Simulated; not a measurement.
# Bands by layer and vacuum level of the (111) face of bcc K (12-atom slab), part 3 of 3

How far below the vacuum do the levels of the (111) face of bcc K (12-atom slab) lie, and where along the normal do they sit?

DFT, PBEsol, plane-wave PAW, default files, scalar-relativistic.

So far, work function, upper face (eV): step 3 (relaxing the atoms) 2.22.

### 4. Bands by layer (continued)

Regions along c: top from 20.8 to 26.9 Å, middle from 12.7 to 16.9 Å.

States with weight above 0.08 nearest the zero at K of the zone, within the window kept, -2.1 to 4.0 eV (levels that the program groups as degenerate share a row):

```tsv
E (eV)	weight, total	weight, top	weight, middle
-0.80	1.00	0.06	0.36
-0.79	2.00	0.14	0.70
-0.56	1.00	0.16	0.04
-0.54	2.00	0.35	0.13
-0.13	1.00	0.23	0.33
-0.12	2.00	0.47	0.61
0.42	1.00	0.25	0.15
0.44	2.00	0.49	0.30
0.99	2.00	0.48	0.34
1.03	1.00	0.24	0.17
```

States with weight above 0.08 nearest the zero at Γ of the zone, within the window kept, -2.1 to 4.0 eV (levels that the program groups as degenerate share a row):

```tsv
E (eV)	weight, total	weight, top	weight, middle
-1.39	1.00	0.24	0.31
-0.76	1.00	0.25	0.14
-0.09	1.00	0.23	0.17
0.57	1.00	0.25	0.17
1.13	1.00	0.24	0.12
1.23	2.00	0.14	0.65
1.25	2.00	0.16	0.65
1.34	2.00	0.21	0.14
1.38	2.00	0.32	0.20
1.54	2.00	0.15	0.99
```

The largest force component on a free atom is 0.005 eV/Å, so the atoms are at rest for these settings too. At the Fermi level the DOS is 11.89 states/eV a cell, and on the broadened curves K 4s holds 88 % of the total there.

### 5. Other settings

This step: DFT, PBEsol, plane-wave PAW, default files, scalar-relativistic; changed: scf.occupations.width = 0.001, scf.occupations.method = "methfessel_paxton".

Some settings are changed to see whether the read-outs move.

The input, input.yaml:

```yaml
crystal:
  lattice:
    - [7.3892658634, 0.0, 0.0]
    - [3.6946329317, 6.399291953, 0.0]
    - [0.0, 0.0, 29.5916033608]
  atoms:
    - { symbol: K, position: [0.0, 0.0, 0.7740469753] }
    - { symbol: K, position: [0.3333333333, 0.3333333333, 0.725574502] }
    - { symbol: K, position: [0.6666666667, 0.6666666667, 0.683543616] }
    - { symbol: K, position: [0.0, 0.0, 0.6260412827] }
    - { symbol: K, position: [0.3333333333, 0.3333333333, 0.576457208] }
    - { symbol: K, position: [0.6666666667, 0.6666666667, 0.525485736] }
    - { symbol: K, position: [0.0, 0.0, 0.474514264] }
    - { symbol: K, position: [0.3333333333, 0.3333333333, 0.423542792] }
    - { symbol: K, position: [0.6666666667, 0.6666666667, 0.3739587173] }
    - { symbol: K, position: [0.0, 0.0, 0.316456384] }
    - { symbol: K, position: [0.3333333333, 0.3333333333, 0.274425498] }
    - { symbol: K, position: [0.6666666667, 0.6666666667, 0.2259530247] }
kpoints:
  mp_grid: { grid: [6, 6, 1] }
scf:
  occupations: { method: methfessel_paxton, width: 0.001 }
  n_extra_bands: 46
hamiltonian:
  xc: pbesol
  pseudopotentials: { kind: paw }
output:
  forces: true
  write_potential: true
  volumetric_format: []
  dos:
    projected: true
    de: 0.05
    e_range: [-30, 12]
    method: { smearing: { sigma: 0.15, scheme: gaussian } }
```

Launch:

```
$ dft run input.yaml --threads 4 --pin off --max-ram 12288MiB --backend cpu --events-out ev --progress --plain --runs-dir out
```

Numbers of over 12 decimals in the logs are rounded to 6 here.

What it wrote:

```text
[...]
Crystal: 12 atoms, lattice volume = 1399.271 Å³
Basis set: ecut = 420 eV, 27447 PW (Γ), exchange–correlation on 100×100×400 points (8 copies of the dense FFT grid, shifted against one another)
Bands: 100, of which v1, the nominal top of the filled ones, is band 54 counted from 1 (53 counted from 0)
Symmetry: 12 space group operations
[...]
k-points: 7 of 36
[...]
SCF iter   1: F=—  HF=-18191.450070 eV  |F-HF|=—  |Δ(HF+E_count)|=         —  Δρ=1.11e-3  dr2=3.78e-1  ethr=1.77e-3  ⟨swp⟩=7.6  Hψ=3603  notcnv=0  defer=225
[...]
SCF iter  43: F=-18191.430488 eV  HF=-18191.430488 eV  |F-HF|=8.23e-8  |Δ(HF+E_count)|=   5.51e-8  S|Δr|=    0.00e0  Δρ=1.28e-6  dr2=7.96e-8  ethr=9.26e-11  ⟨swp⟩=29.0  Hψ=6650  notcnv=0
SCF 1 converged in 43 iterations: F = -18191.430488 eV  dr2 = 7.96e-8
[...]
SCF converged after 43 iterations
Stability not checked: this state was not tested for a lower state beside it, because cold or Methfessel-Paxton smearing, or corrected tetrahedra, fill the levels in a way that the test cannot read (fill_not_monotonic; see scf.lower_state_search)
Free energy (F): -18191.430488 eV
[...]
Internal energy: -18191.430359 eV  (E = F + TS)
E sigma→0 (E₀):  -18191.430456 eV
Entropy (-TS):   -0.000129 eV (-0.011 meV/atom)
Fermi energy:    0.314482 eV
[...]
--- Forces (eV/Å), atoms counted from 1 ---
  atom   1  K      0.00000000     0.00000000     0.00727982
  atom   2  K      0.00000000    -0.00000000     0.00032338
  atom   3  K      0.00000000    -0.00000000    -0.00409028
  atom   4  K      0.00000000    -0.00000000    -0.00721018
  atom   5  K      0.00000000    -0.00000000    -0.02098602
  atom   6  K      0.00000000     0.00000000     0.02429135
  atom   7  K     -0.00000000    -0.00000000    -0.02429135
  atom   8  K     -0.00000000     0.00000000     0.02098602
  atom   9  K      0.00000000     0.00000000     0.00721018
  atom  10  K      0.00000000     0.00000000     0.00409028
  atom  11  K      0.00000000     0.00000000    -0.00032338
  atom  12  K      0.00000000    -0.00000000    -0.00727982
  max |Σ_I F_I| component: 4.63e-18 eV/Å
--- Band table (eV; the first three rows and the last of 7) ---
  k-point 0: bands = [... 50 lower, -1.0744, -0.4472, 0.2220, 0.8787, 1.4402, 1.5379, 1.5379, 1.5561, ... 42 higher]
  k-point 1: bands = [... 50 lower, -0.9638, -0.3442, 0.3145, 0.7785, 0.9608, 0.9811, 1.2675, 1.2900, ... 42 higher]
  k-point 2: bands = [... 50 lower, -0.6388, -0.0766, -0.0328, 0.1629, 0.5659, 0.5871, 0.9580, 1.1018, ... 42 higher]
  k-point 6: bands = [... 50 lower, -0.4784, -0.2512, -0.2300, -0.2300, 0.1808, 0.1922, 0.1922, 0.7335, ... 42 higher]
```

Wall time 52 s (4 threads of Intel Xeon 6975P-C (Granite Rapids), shared host); peak memory 3.1 GiB.

Numbers from this step:

```yaml
free_energy: -18191.4305 eV
fermi_energy: 0.3145 eV
share_of_occupied_states_in_no_projected_shell: 0.0052 of the occupied states in the window
dos_at_the_fermi_level: 11.91 states/eV/cell
work_function_upper_face: 2.227 eV
work_function_lower_face: 2.227 eV
```

The DOS has structure finer than the step of the table below, so its rows give means over 1 eV, whole bins alone (the curve runs from -18.0 to 3.83 eV). Peaks (eV: height): total -15.6: 187, 3.1: 32.1; K 4s -0.6: 8.23, 0.0: 10.5; K 4p* 1.6: 22.4, 3.1: 31.4, 3.7: 29.8; K 3p -15.6: 186.

* holds the states left over by the projection beside any projected weight of its own. The DOS by E, zero at the Fermi level; means over each step; values in states/eV/cell:

```tsv
E (eV)	total	K 4s	K 4p*	K 3p
-17	0	0	0	0
-16	52.2	0.0981	0	52.1
-15	19.8	0.0351	0	19.8
-14	0	0	0	0
-13	0	0	0	0
-12	0	0	0	0
-11	0	0	0	0
-10	0	0	0	0
-9	0	0	0	0
-8	0	0	0	0
-7	0	0	0	0
-6	0	0	0	0
-5	0	0	0	0
-4	0	0	0	0
-3	0	5.0e-5	0	0
-2	1.73	1.71	0.0212	0
-1	6.09	5.91	0.174	0
0	9.55	8.25	1.31	0
1	15.8	4.63	11.2	0
2	21.2	1.15	20.0	0
3	26.0	0.606	25.4	0
```

Side by side:

```tsv
quantity	this run	base run	difference
work function, upper face (eV)	2.2268	2.2234	0.00340
work function, lower face (eV)	2.2268	2.2234	0.00340
DOS at the Fermi level (states/eV/cell)	11.909	11.888	0.0209
```

The work function move by 0.00 eV at most against the base run, so this change doesn't matter for them.

### 6. What came out

* work function: 2.22 eV

In words: The Fermi level of the (111) face of bcc K (12-atom slab) lies 2.22 eV below the vacuum. Only the strongest levels a point were stored, too few to count surface states. At 21.2 eV the valence spectrum has its highest listed peaks within 10.8 eV at 0.1 eV (K 4s) and 0.5 eV (K 4s). At 1486.7 eV the valence spectrum has its highest listed peaks within 13 eV at 0.1 eV (K 4s) and 0.6 eV (K 4s), and the deeper K 3p line at 15.6 eV is higher still (without the spin–orbit splitting that a measurement shows). The shell named is the one with most of the intensity, cross sections included, not always the one with most states there.

[Logs are printed without paths, hosts, clocks, repeated set-up lines and the standing remarks that a program may print on its own settings, such as how far it seeks lower states.]

[Hosts, paths, dates, database ids (printed as entryN), source tags and the programs' standing remarks are cut or masked in the printed files.]

[Maps of the electrostatic potential energy from the program leave out the sawtooth potential of an applied field or a dipole correction, so their vacuum need not be flat; work functions include it.]
